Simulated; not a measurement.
# SiO2 (P3_121): Mo_Si, q = −1

One charge state (−1) of a substitutional impurity in SiO2 (P3_121), run in a cell of 72 host atoms with 1 Si taken out and 1 Mo put in.

Main program and level: unnamed code; plane-wave PAW DFT, r2SCAN; relaxation and single points of a defect supercell at fixed charge in a uniform background.

### 1. Starting point

The cell holds 72 atoms: 23 Si, 48 O and 1 Mo. Cell: a = 9.842 Å, b = 9.842 Å, c = 10.833 Å, α = 90.0°, β = 90.0°, γ = 120.0°. It derives from SiO2 (space group P3_121). Nearest the centre at fractional (0.266, 0.266, 0.500): Mo10 at 0.00 Å, O9 at 1.61 Å, O14 at 1.61 Å, O16 at 1.62 Å, O4 at 1.62 Å, Si30 at 3.06 Å, Si38 at 3.06 Å, Si12 at 3.06 Å. The cell carries charge −1.

The host's dielectric constants go in as inputs: (2.49, 2.49, 2.52) for the electrons alone, (4.64, 4.64, 4.86) with the ions, computed on the host (DFPT, PBEsol, on the r2SCAN cell), and a cell off the functional's own equilibrium shifts the ionic part.

The cell's shortest repeat is 9.8 Å.

The run is spin-polarised, with the moment locked to 3 μB.

### 2. Geometry, r2SCAN

Each atom starts 0.05 Å or so off its site in a random direction: a symmetric start keeps its symmetry, and would miss off-centre moves and Jahn–Teller distortions. Forces are taken at one point at (¼, ¼, ¼). The cell holds 1 electron more than the neutral one, with a uniform background that keeps it neutral on the whole. The moment is locked at 3 μB to get this spin state; other moments, where tried, are runs of their own.

qm1_M3.relax/input.yaml reads:

```yaml
crystal:
  lattice:
    - [9.84220413, 0.0, 0.0]
    - [-4.92110207, 8.52359881, 0.0]
    - [0.0, 0.0, 10.83306953]
  atoms:
    - { symbol: Si, position: [0.26551436, 0.26551436, 0.0] }
    - { symbol: Si, position: [0.0, 0.23448564, 0.33333333] }
    - { symbol: Si, position: [0.23448564, 0.0, 0.16666667] }
    - { symbol: O, position: [0.13451903, 0.2066065, 0.39229212] }
    - { symbol: O, position: [0.2933935, 0.42791253, 0.05895878] }
    - { symbol: O, position: [0.07208747, 0.36548097, 0.22562545] }
    - { symbol: O, position: [0.2066065, 0.13451903, 0.10770788] }
    - { symbol: O, position: [0.36548097, 0.07208747, 0.27437455] }
    - { symbol: O, position: [0.42791253, 0.2933935, 0.44104122] }
    - { symbol: Mo, position: [0.26551436, 0.26551436, 0.5], spin: 3.0 }
    - { symbol: Si, position: [0.0, 0.23448564, 0.83333333] }
    - { symbol: Si, position: [0.23448564, 0.0, 0.66666667] }
    - { symbol: O, position: [0.13451903, 0.2066065, 0.89229212] }
    - { symbol: O, position: [0.2933935, 0.42791253, 0.55895878] }
    - { symbol: O, position: [0.07208747, 0.36548097, 0.72562545] }
    - { symbol: O, position: [0.2066065, 0.13451903, 0.60770788] }
    - { symbol: O, position: [0.36548097, 0.07208747, 0.77437455] }
    - { symbol: O, position: [0.42791253, 0.2933935, 0.94104122] }
    - { symbol: Si, position: [0.26551436, 0.76551436, 0.0] }
    - { symbol: Si, position: [0.0, 0.73448564, 0.33333333] }
    - { symbol: Si, position: [0.23448564, 0.5, 0.16666667] }
    - { symbol: O, position: [0.13451903, 0.7066065, 0.39229212] }
    - { symbol: O, position: [0.2933935, 0.92791253, 0.05895878] }
    - { symbol: O, position: [0.07208747, 0.86548097, 0.22562545] }
    - { symbol: O, position: [0.2066065, 0.63451903, 0.10770788] }
    - { symbol: O, position: [0.36548097, 0.57208747, 0.27437455] }
    - { symbol: O, position: [0.42791253, 0.7933935, 0.44104122] }
    - { symbol: Si, position: [0.26551436, 0.76551436, 0.5] }
    - { symbol: Si, position: [0.0, 0.73448564, 0.83333333] }
    - { symbol: Si, position: [0.23448564, 0.5, 0.66666667] }
    - { symbol: O, position: [0.13451903, 0.7066065, 0.89229212] }
    - { symbol: O, position: [0.2933935, 0.92791253, 0.55895878] }
    - { symbol: O, position: [0.07208747, 0.86548097, 0.72562545] }
    - { symbol: O, position: [0.2066065, 0.63451903, 0.60770788] }
    - { symbol: O, position: [0.36548097, 0.57208747, 0.77437455] }
    - { symbol: O, position: [0.42791253, 0.7933935, 0.94104122] }
    - { symbol: Si, position: [0.76551436, 0.26551436, 0.0] }
    - { symbol: Si, position: [0.5, 0.23448564, 0.33333333] }
    - { symbol: Si, position: [0.73448564, 0.0, 0.16666667] }
    - { symbol: O, position: [0.63451903, 0.2066065, 0.39229212] }
    - { symbol: O, position: [0.7933935, 0.42791253, 0.05895878] }
    - { symbol: O, position: [0.57208747, 0.36548097, 0.22562545] }
    - { symbol: O, position: [0.7066065, 0.13451903, 0.10770788] }
    - { symbol: O, position: [0.86548097, 0.07208747, 0.27437455] }
    - { symbol: O, position: [0.92791253, 0.2933935, 0.44104122] }
    - { symbol: Si, position: [0.76551436, 0.26551436, 0.5] }
    - { symbol: Si, position: [0.5, 0.23448564, 0.83333333] }
    - { symbol: Si, position: [0.73448564, 0.0, 0.66666667] }
    - { symbol: O, position: [0.63451903, 0.2066065, 0.89229212] }
    - { symbol: O, position: [0.7933935, 0.42791253, 0.55895878] }
    - { symbol: O, position: [0.57208747, 0.36548097, 0.72562545] }
    - { symbol: O, position: [0.7066065, 0.13451903, 0.60770788] }
    - { symbol: O, position: [0.86548097, 0.07208747, 0.77437455] }
    - { symbol: O, position: [0.92791253, 0.2933935, 0.94104122] }
    - { symbol: Si, position: [0.76551436, 0.76551436, 0.0] }
    - { symbol: Si, position: [0.5, 0.73448564, 0.33333333] }
    - { symbol: Si, position: [0.73448564, 0.5, 0.16666667] }
    - { symbol: O, position: [0.63451903, 0.7066065, 0.39229212] }
    - { symbol: O, position: [0.7933935, 0.92791253, 0.05895878] }
    - { symbol: O, position: [0.57208747, 0.86548097, 0.22562545] }
    - { symbol: O, position: [0.7066065, 0.63451903, 0.10770788] }
    - { symbol: O, position: [0.86548097, 0.57208747, 0.27437455] }
    - { symbol: O, position: [0.92791253, 0.7933935, 0.44104122] }
    - { symbol: Si, position: [0.76551436, 0.76551436, 0.5] }
    - { symbol: Si, position: [0.5, 0.73448564, 0.83333333] }
    - { symbol: Si, position: [0.73448564, 0.5, 0.66666667] }
    - { symbol: O, position: [0.63451903, 0.7066065, 0.89229212] }
    - { symbol: O, position: [0.7933935, 0.92791253, 0.55895878] }
    - { symbol: O, position: [0.57208747, 0.86548097, 0.72562545] }
    - { symbol: O, position: [0.7066065, 0.63451903, 0.60770788] }
    - { symbol: O, position: [0.86548097, 0.57208747, 0.77437455] }
    - { symbol: O, position: [0.92791253, 0.7933935, 0.94104122] }
  host:
    repeats: [2, 2, 2]
    atoms:
      - { symbol: Si, position: [0.53102872, 0.53102872, 0.0] }
      - { symbol: Si, position: [0.0, 0.46897128, 0.66666667] }
      # ... 7 more atoms of the perfect host
total_charge: -1
basis:
  ecutwfc: 500
  xc_grid: 2
hamiltonian:
  xc: r2scan
  pseudopotentials: { kind: paw, paw: { folder: soft_1 } }
kpoints:
  mp_grid: { grid: [1, 1, 1], shift: [0.25, 0.25, 0.25] }
magnetization:
  spin_polarized: true
  initial_magnetization: 3
  spin_locking: { lock_magnetization: hard }
scf:
  occupations: { method: fixed }
  max_iter: 60
output:
  forces: true
  charged_corrections:
    epsilon: [2.49, 2.49, 2.52]
    static_epsilon: [4.64, 4.64, 4.86]
    defect_position: [0.265514, 0.265514, 0.5]
relax:
  f_tol: 0.02
  max_steps: 80
  random_displacement: { amplitude: 0.05, seed: 4972 }
checkpoint:
  write: "../qm1_M3.relax.run"
  compress: false
  write_wavefunctions: true
  write_every: 100000
```

Command:

```bash
> dft run input.yaml --threads 4 --pin off --max-ram 15073MiB --backend cpu --events-out ev --progress --plain --runs-dir out
```

Numbers of over 12 decimals in the logs are rounded to 6 here.

The log of the run:

```text
[... repeated set-up lines and file paths are left out, and long positions are rounded to six places ...]
Warning: This run holds its total moment fixed (magnetization.spin_locking.lock_magnetization: hard) and mixes its density by anderson or broyden (scf.mixing.algorithm, typed or taken by auto). [...]
Engine: dft, x86_64-unknown-linux-gnu
Pseudopotentials: kind: paw
Pseudopotential: Si, paw, valence charge 4, recommended cutoff 500 eV (meta_gga), soft_1/Si.paw
Pseudopotential: O, paw, valence charge 6, recommended cutoff 500 eV (meta_gga), soft_1/O.paw
Pseudopotential: Mo, paw, valence charge 14, recommended cutoff 500 eV (meta_gga), soft_1/Mo.paw
Functional definition: r2SCAN
  parameter k0 = 0.174
  parameter k1 = 0.065
  parameter a1 = 4.9479
  exchange = r2scan_x(k0 = k0, k1 = k1, a1 = a1)
  correlation = r2scan_c
Crystal: 72 atoms, lattice volume = 908.797 Å³
Basis set: ecut = 500 eV, 23025 PW (Γ), exchange–correlation on 144×144×160 points (8 copies of the dense FFT grid, shifted against one another)
Bands: 271, of which v1, the nominal top of the filled ones, is band 198 counted from 1 (197 counted from 0)
Symmetry: 1 space group operations
k-points: 1
Non-local potential: Si, projectors of the file, l = 0: 2, l = 1: 2, l = 2: 1
Non-local potential: O, projectors of the file, l = 0: 2, l = 1: 2, l = 2: 1
Non-local potential: Mo, projectors of the file, l = 0: 3, l = 1: 2, l = 2: 2, l = 3: 1
PAW form: soft (Blöchl's): semilocal exchange-correlation on the pseudo side does not see the compensation charge
PAW frozen core: Si, regenerated for the run's functional (the file was generated under x = pbe(κ = 0.804, μ = 0.219515), c = pbe(β = 0.066725))
PAW frozen core: O, regenerated for the run's functional (the file was generated under x = pbe(κ = 0.804, μ = 0.219515), c = pbe(β = 0.066725))
PAW frozen core: Mo, regenerated for the run's functional (the file was generated under x = pbe(κ = 0.804, μ = 0.219515), c = pbe(β = 0.066725))
PAW one-centre angular grid: Si, 302 points (default); XC on 160 Gauss nodes
PAW one-centre angular grid: O, 302 points (default); XC on 160 Gauss nodes
PAW one-centre angular grid: Mo, 590 points (default); XC on 160 Gauss nodes
Initial density: superposition of atomic densities (chi_scale 0.1, normalization cell, long waves kept (reshape's long-wave potential 0.22 eV rms))
Starting moments: Σ|m| = 3 μB on 1 of 72 sites
Initial wavefunctions: pseudopotential atomic-orbital guess
Functional: x = r2scan, c = r2scan; τ floored in thin density (d = 2e-4 eV/Å³)
SCF iter   1: F=—  HF=-47049.847554 eV  |F-HF|=—  |Δ(HF+E_count)|=         —  Δρ=6.49e-2 (↑6.42e-2 ↓6.49e-2)  dr2=1.39e2  dr2_τ=4.35e0  dr2_m=1.00e0  M=3.000 μB ∫|m|=3.036 μB  β_m=1.20  ethr=3.10e-3  ⟨swp⟩=5.0  Hψ=1777  notcnv=0  defer=139
preconditioner: auto → Resta (q_TF=auto, 2.375 Å⁻¹)  ε∞=3.0  [insulator: Δε(μ)=0.075 eV  Ē_g=14.976 eV  n_scr=212 (ndim 8)  ℏωp=21.0 eV  f_vac=0.004  ε∞_Penn≈3.0]
spin=Collinear: Resta preconditioning applied to the charge; magnetization (m = ρ↑ − ρ↓) channel mixes plain (no charge-response kernel on spin).
SCF iter   2: F=—  HF=-47025.209532 eV  |F-HF|=—  |Δ(HF+E_count)|=    2.46e1  Δρ=3.22e-2 (↑3.21e-2 ↓3.22e-2)  dr2=3.54e1  dr2_τ=4.26e-1  dr2_m=5.46e-2  M=3.000 μB ∫|m|=3.086 μB  β_m=1.20  ethr=3.10e-3  ⟨swp⟩=3.0  Hψ=981  notcnv=0  defer=137  κ⁻¹=1.0e0(r=1)
SCF iter   3: F=—  HF=-47022.773356 eV  |F-HF|=—  |Δ(HF+E_count)|=    2.44e0  Δρ=1.63e-2 (↑1.63e-2 ↓1.61e-2)  dr2=4.85e0  dr2_τ=1.02e-1  dr2_m=2.72e-2  M=3.000 μB ∫|m|=3.104 μB  β_m=1.20  ethr=3.10e-3  ⟨swp⟩=3.0  Hψ=931  notcnv=0  defer=140  κ⁻¹=5.8e-2(r=2)
SCF iter   4: F=—  HF=-47023.425891 eV  |F-HF|=—  |Δ(HF+E_count)|=   6.53e-1  Δρ=1.04e-2 (↑1.04e-2 ↓1.04e-2)  dr2=1.64e0  dr2_τ=3.99e-2  dr2_m=5.45e-3  M=3.000 μB ∫|m|=3.085 μB  β_m=1.20  ethr=1.23e-3  ⟨swp⟩=2.5  Hψ=413  notcnv=0  defer=143  κ⁻¹=8.7e-3(r=3)
SCF iter   5: F=—  HF=-47023.715269 eV  |F-HF|=—  |Δ(HF+E_count)|=   2.89e-1  Δρ=2.17e-3 (↑2.06e-3 ↓2.17e-3)  dr2=9.39e-2  dr2_τ=2.26e-3  dr2_m=4.14e-3  M=3.000 μB ∫|m|=3.081 μB  β_m=1.20  ethr=4.14e-4  ⟨swp⟩=4.0  Hψ=882  notcnv=0  defer=143  κ⁻¹=1.9e-3(r=4)
SCF iter   6: F=—  HF=-47023.754937 eV  |F-HF|=—  |Δ(HF+E_count)|=   3.97e-2  Δρ=9.11e-4 (↑9.11e-4 ↓8.99e-4)  dr2=2.03e-2  dr2_τ=5.35e-4  dr2_m=7.12e-5  M=3.000 μB ∫|m|=3.078 μB  β_m=1.20  ethr=2.38e-5  ⟨swp⟩=2.0  Hψ=701  notcnv=0  defer=143  κ⁻¹=2.0e-4(r=5)
SCF iter   7: F=—  HF=-47023.764064 eV  |F-HF|=—  |Δ(HF+E_count)|=   9.13e-3  Δρ=5.32e-4 (↑5.32e-4 ↓5.31e-4)  dr2=5.70e-3  dr2_τ=1.66e-4  dr2_m=3.14e-5  M=3.000 μB ∫|m|=3.076 μB  β_m=1.20  ethr=5.13e-6  ⟨swp⟩=2.0  Hψ=802  notcnv=0  defer=143  κ⁻¹=4.0e-5(r=6)
SCF iter   8: F=—  HF=-47023.768769 eV  |F-HF|=—  |Δ(HF+E_count)|=   4.71e-3  Δρ=2.30e-4 (↑2.25e-4 ↓2.30e-4)  dr2=1.29e-3  dr2_τ=2.83e-5  dr2_m=1.09e-5  M=3.000 μB ∫|m|=3.076 μB  β_m=1.20  ethr=1.44e-6  ⟨swp⟩=2.5  Hψ=941  notcnv=0  defer=143  κ⁻¹=7.9e-6(r=7)
SCF iter   9: F=—  HF=-47023.769851 eV  |F-HF|=—  |Δ(HF+E_count)|=   1.08e-3  Δρ=6.38e-5 (↑6.38e-5 ↓6.22e-5)  dr2=9.32e-5  dr2_τ=1.98e-6  dr2_m=8.53e-7  M=3.000 μB ∫|m|=3.077 μB  β_m=1.20  ethr=3.26e-7  ⟨swp⟩=2.0  Hψ=802  notcnv=0  defer=143  κ⁻¹=7.0e-7(r=8)
SCF iter  10: F=—  HF=-47023.769897 eV  |F-HF|=—  |Δ(HF+E_count)|=   4.68e-5  Δρ=4.00e-5 (↑3.93e-5 ↓4.00e-5)  dr2=3.39e-5  dr2_τ=8.74e-7  dr2_m=1.12e-7  M=3.000 μB ∫|m|=3.077 μB  β_m=1.20  ethr=2.36e-8  ⟨swp⟩=3.0  Hψ=796  notcnv=0  defer=143  κ⁻¹=5.6e-7(r=8)
SCF iter  11: F=-47023.769918 eV  HF=-47023.769916 eV  |F-HF|=1.84e-6  |Δ(HF+E_count)|=   1.89e-5  Δρ=1.23e-5 (↑1.23e-5 ↓1.09e-5)  dr2=2.86e-6  dr2_τ=9.12e-8  dr2_m=8.27e-8  M=3.000 μB ∫|m|=3.077 μB  ethr=2.53e-9  ⟨swp⟩=2.5  Hψ=1642  notcnv=0
SCF 1 converged in 11 iterations: F = -47023.769918 eV  dr2 = 2.86e-6
  greatest PAW one-centre occupation: 1.004 electrons in one spin orbital (limit 2), on the Mo atom at site 9 (counted from 0), in its partial waves of l = 1
relax step   1: F+E_penalty+E_count = -47023.76991809 eV  Δ(F+E_penalty+E_count) = +0.000e0 eV  max|allowed force component| = 2.048e1 eV/Å  Δτ_max = 0.0000 Å  (11 SCF iters, dr2 threshold 1.00e-5 eV, accepted)
[... the SCF cycles and remarks between the steps are left out from here to the last step ...]
relax step   2: F+E_penalty+E_count = -47033.36265045 eV  Δ(F+E_penalty+E_count) = -9.593e0 eV  max|allowed force component| = 5.775e0 eV/Å  Δτ_max = 0.1963 Å  (10 SCF iters, dr2 threshold 1.00e-4 eV, accepted)
[...]
SCF iter   2: F=—  HF=-47038.320615 eV  |F-HF|=—  |Δ(HF+E_count)|=   4.13e-3  Δρ=2.97e-4 (↑2.97e-4 ↓2.94e-4)  dr2=2.11e-3  dr2_τ=2.42e-5  dr2_m=6.54e-6  M=3.000 μB ∫|m|=3.058 μB  β_m=1.20  ethr=7.85e-7  ⟨swp⟩=2.5  Hψ=959  notcnv=0  defer=143  κ⁻¹=1.0e0(r=1)
SCF iter   3: F=—  HF=-47038.320343 eV  |F-HF|=—  |Δ(HF+E_count)|=   2.72e-4  Δρ=1.91e-4 (↑1.91e-4 ↓1.90e-4)  dr2=8.64e-4  dr2_τ=1.26e-5  dr2_m=1.37e-6  M=3.000 μB ∫|m|=3.058 μB  β_m=1.20  ethr=5.34e-7  ⟨swp⟩=1.0  Hψ=410  notcnv=0  defer=143  κ⁻¹=2.3e-2(r=2)
SCF iter   4: F=—  HF=-47038.320308 eV  |F-HF|=—  |Δ(HF+E_count)|=   3.53e-5  Δρ=5.94e-5 (↑5.80e-5 ↓5.94e-5)  dr2=5.21e-5  dr2_τ=1.25e-6  dr2_m=1.83e-7  M=3.000 μB ∫|m|=3.058 μB  β_m=1.20  ethr=2.19e-7  ⟨swp⟩=2.0  Hψ=805  notcnv=0  defer=133  κ⁻¹=1.0e-3(r=3)
SCF iter   5: F=—  HF=-47038.321100 eV  |F-HF|=—  |Δ(HF+E_count)|=   7.92e-4  Δρ=3.77e-5 (↑3.65e-5 ↓3.77e-5)  dr2=2.20e-5  dr2_τ=4.50e-7  dr2_m=3.85e-8  M=3.000 μB ∫|m|=3.058 μB  β_m=1.20  ethr=1.32e-8  ⟨swp⟩=2.0  Hψ=415  notcnv=0  defer=132  κ⁻¹=5.4e-4(r=4)
SCF iter   6: F=—  HF=-47038.321110 eV  |F-HF|=—  |Δ(HF+E_count)|=   1.05e-5  Δρ=7.62e-6 (↑7.62e-6 ↓6.96e-6)  dr2=1.10e-6  dr2_τ=2.60e-8  dr2_m=2.11e-8  M=3.000 μB ∫|m|=3.058 μB  β_m=1.20  ethr=5.56e-9  ⟨swp⟩=2.0  Hψ=805  notcnv=0  defer=132  κ⁻¹=2.6e-5(r=5)
SCF iter   7: F=—  HF=-47038.321110 eV  |F-HF|=—  |Δ(HF+E_count)|=   3.85e-7  Δρ=4.52e-6 (↑4.26e-6 ↓4.52e-6)  dr2=4.06e-7  dr2_τ=9.81e-9  dr2_m=1.45e-9  M=3.000 μB ∫|m|=3.058 μB  β_m=1.20  ethr=2.79e-10  ⟨swp⟩=2.0  Hψ=805  notcnv=0  defer=132  κ⁻¹=1.5e-5(r=6)
SCF iter   8: F=-47038.321111 eV  HF=-47038.321111 eV  |F-HF|=1.03e-7  |Δ(HF+E_count)|=   3.09e-7  Δρ=2.24e-6 (↑1.94e-6 ↓2.24e-6)  dr2=9.77e-8  dr2_τ=2.69e-9  dr2_m=2.40e-9  M=3.000 μB ∫|m|=3.058 μB  ethr=2.53e-11  ⟨swp⟩=2.0  Hψ=1697  notcnv=0
SCF 15 converged in 8 iterations: F = -47038.321111 eV  dr2 = 9.77e-8
relax step  15: F+E_penalty+E_count = -47038.32111088 eV  Δ(F+E_penalty+E_count) = -3.335e-4 eV  max|allowed force component| = 1.656e-2 eV/Å  Δτ_max = 0.0098 Å  (8 SCF iters, accepted)
NSCF: frozen V_eff on 1 k-points
the band table was solved once a step of the walk had ended and its energy, with any forces and stress, was formed, with the checks that follow a solve (2852 applications of the Hamiltonian). They found nothing against the state; [...]
iter 1 solved again at ethr=2.47e-11 eV; its pass at ethr=3.10e-3 eV (dr2=9.76e-8 eV) is discarded
SCF iter   1: F=—  HF=-47038.321111 eV  |F-HF|=—  |Δ(HF+E_count)|=         —  Δρ=2.24e-6 (↑1.94e-6 ↓2.24e-6)  dr2=9.77e-8  dr2_τ=2.69e-9  dr2_m=2.40e-9  M=3.000 μB ∫|m|=3.058 μB  β_m=1.20  ethr=2.47e-11  ⟨swp⟩=1.0  Hψ=1506  notcnv=0
SCF iter   2: F=-47038.321111 eV  HF=-47038.321111 eV  |F-HF|=6.14e-8  |Δ(HF+E_count)|=   5.39e-8  Δρ=1.49e-6 (↑1.45e-6 ↓1.49e-6)  dr2=5.97e-8  dr2_τ=1.16e-9  dr2_m=6.53e-10  M=3.000 μB ∫|m|=3.058 μB  ethr=2.47e-11  ⟨swp⟩=3.0  Hψ=1241  notcnv=0
SCF 16 converged in 2 iterations: F = -47038.321111 eV  dr2 = 5.97e-8
NSCF: frozen V_eff on 1 k-points
the band table was solved once a step of the walk had ended and its energy, with any forces and stress, was formed, with the checks that follow a solve (1876 applications of the Hamiltonian). They found nothing against the state; [...]
SCF converged after 2 iterations
Stability not checked: this state was not tested for a lower state beside it, because the mixer in use, unlike msr1, does not test its closes by its own steps (another_mixer; see scf.mixing.algorithm and scf.lower_state_search)
Magnetization: 3.0000 μB (199.0000 up, 196.0000 down)
Absolute magnetization: 3.0611 μB (∫|ρ↑−ρ↓|, with the PAW one-centre terms)
Spin contamination: 0.0095 ħ² per cell (⟨S²⟩ above its minimum at these occupations)
Per-site moments (μB) at R_I (Å): [(4.0507817565436504e-5, 0.663741), (0.00189236, 0.657004), (1.8482290485190654e-5, 0.662455), [... 69 left out ...]
Free energy (F): -47038.321111 eV
Harris-Foulkes:  -47038.321111 eV  (|F-HF|=6.14e-8)
Internal energy: -47038.321111 eV  (E = F + TS)
E sigma→0 (E₀):  -47038.321111 eV
Fermi energy:    7.154472 (↑ 7.154472, ↓ 2.791112) eV
--- Per-component energies (eV) ---
  E_band       = -2096.672721
  E_kinetic    = 9787.121498
  E_local      = -24795.932332  (includes V_loc(G=0)·N_el)
  E_nonlocal   = 3126.403326
  E_hartree    = 9119.642967
  E_xc         = -4847.202251
  E_vxc        = -6426.673752  (∫ρ·V_xc dr)
  E_paw        = -23114.825156  (= ΣΔE_a)
  E_vpaw       = -2430.011334  (= ΣTr[D̂ρ^β])
  E_aug_tail   = 0.013543  (compensation charges beyond the density's cutoff)
  E_vtau       = 403.120608  (kinetic-family band-sum trace: ∫τ·v_τ [+ j·A + Jᵃ·Aᵃ] dr)
  E_ewald      = -16310.030370
  E_core_change = -3.512336  (= ΣΔE_core)
  E_smearing   = -0.000000  (= −TS)
  E_closure    = -0.000000  (closes the sum)
  E_deformation_potential = -12.068706  (in the stress; not in F)
  Σ components = -47038.321111   (vs F -47038.321111, Δ=0.00e0)
--- Forces (eV/Å), atoms counted from 1 ---
  atom   1  Si     0.00087377    -0.00097442    -0.00326058
  atom   2  Si     0.01080478    -0.00092925     0.00843101
  [... 1 atom left out ...]
  atom   4  O     -0.00517329    -0.00173295    -0.01030112
  [... 4 atoms left out ...]
  atom   9  O     -0.01319749    -0.00226785     0.00622401
  atom  10  Mo     0.01485214     0.01664609     0.00771956
  [... 1 atom left out ...]
  atom  12  Si    -0.00434358     0.00567700    -0.00123533
  [... 1 atom left out ...]
  atom  14  O     -0.00002456    -0.00266093    -0.00228603
  [... 1 atom left out ...]
  atom  16  O     -0.00554636    -0.00303663     0.00239641
  [... 13 atoms left out ...]
  atom  30  Si     0.00991680    -0.00929563    -0.00604114
  [... 1 atom left out ...]
  atom  32  O      0.00078269    -0.00045258    -0.00185879
  [... 5 atoms left out ...]
  atom  38  Si    -0.01061446     0.00224957     0.00468072
  [... 34 atoms left out ...]
  max |Σ_I F_I| component: 7.13e-4 eV/Å
--- Charged-cell corrections in eV (Makov–Payne, q = -1.000 e, ε = [4.640, 4.640, 4.860]) ---
  F (periodic)     = -47038.321111  (uncorrected; the corrections below are reported, never added to it)
  E_corr1          = +0.447975  (monopole, q²α_M/2ε̄L, of the cell on which ε is isotropic)
  F Makov-Payne    = -47037.873136  (F + E_corr1; no measured alignment; for a localised charge, not one spread in a band: unchecked)
  no potential alignment in this run, which stands beside a crystal: run the host's input off dft write-host-input, and read the two finished runs by dft place-levels (neither reads a slab, a wire or a sheet, whose cell leaves a vacuum)
--- Band table (eV) ---
  k-point 0 ↑: bands = ["-57.5253", "-31.1568", "-31.0761", "-31.0640", [... 263 left out ...] "15.0447", "15.1114", "15.1675", "15.1891"]
  k-point 0 ↓: bands = ["-55.5379", "-29.4597", "-28.6292", "-28.5070", [... 263 left out ...] "15.0674", "15.1367", "15.1928", "15.2207"]
--- Relaxed structure (15 steps of the walk, 15 accepted, 0 SCFs on fresh bases) ---
  F+E_penalty+E_count = -47038.32111088 eV   max|allowed force component| = 1.656e-2 eV/Å
  atoms:
    - { symbol: Si, position: [0.273636, 0.273489, -0.000162] }
    - { symbol: Si, position: [0.001708, 0.227136, 0.318701] }
    [... 1 atom left out ...]
    - { symbol: O, position: [0.143810, 0.197086, 0.344750] }
    [... 4 atoms left out ...]
    - { symbol: O, position: [0.469077, 0.329582, 0.416436] }
    - { symbol: Mo, position: [0.265949, 0.266332, 0.499643] }
    [... 1 atom left out ...]
    - { symbol: Si, position: [0.227786, 0.002193, 0.680978] }
    [... 1 atom left out ...]
    - { symbol: O, position: [0.330050, 0.469357, 0.583626] }
    [... 1 atom left out ...]
    - { symbol: O, position: [0.198349, 0.144630, 0.654719] }
    [... 13 atoms left out ...]
    - { symbol: Si, position: [0.237464, 0.516615, 0.676556] }
    [... 1 atom left out ...]
    - { symbol: O, position: [0.283715, 0.940559, 0.561218] }
    [... 5 atoms left out ...]
    - { symbol: Si, position: [0.516542, 0.237230, 0.323412] }
    [... 34 atoms left out ...]
```

The job ended after 7.1 min (4 threads of Intel Xeon 6975P-C (Granite Rapids), shared host; peak memory 3.8 GiB).

(Continued in part 2 of 2.)

[Logs are printed without paths, hosts, clocks, repeated set-up lines and the standing remarks that a program may print on its own settings, such as how far it seeks lower states.]

[Hosts, paths, dates, database ids (printed as entryN), source tags and the programs' standing remarks are cut or masked in the printed files.]

[A defect's name tells the site on which it was built; relaxed atoms can leave that site.]

[For some hosts the program warned that the k-mesh of the response run may be too coarse for force constants and the static dielectric constant; such warnings are not shown here.]
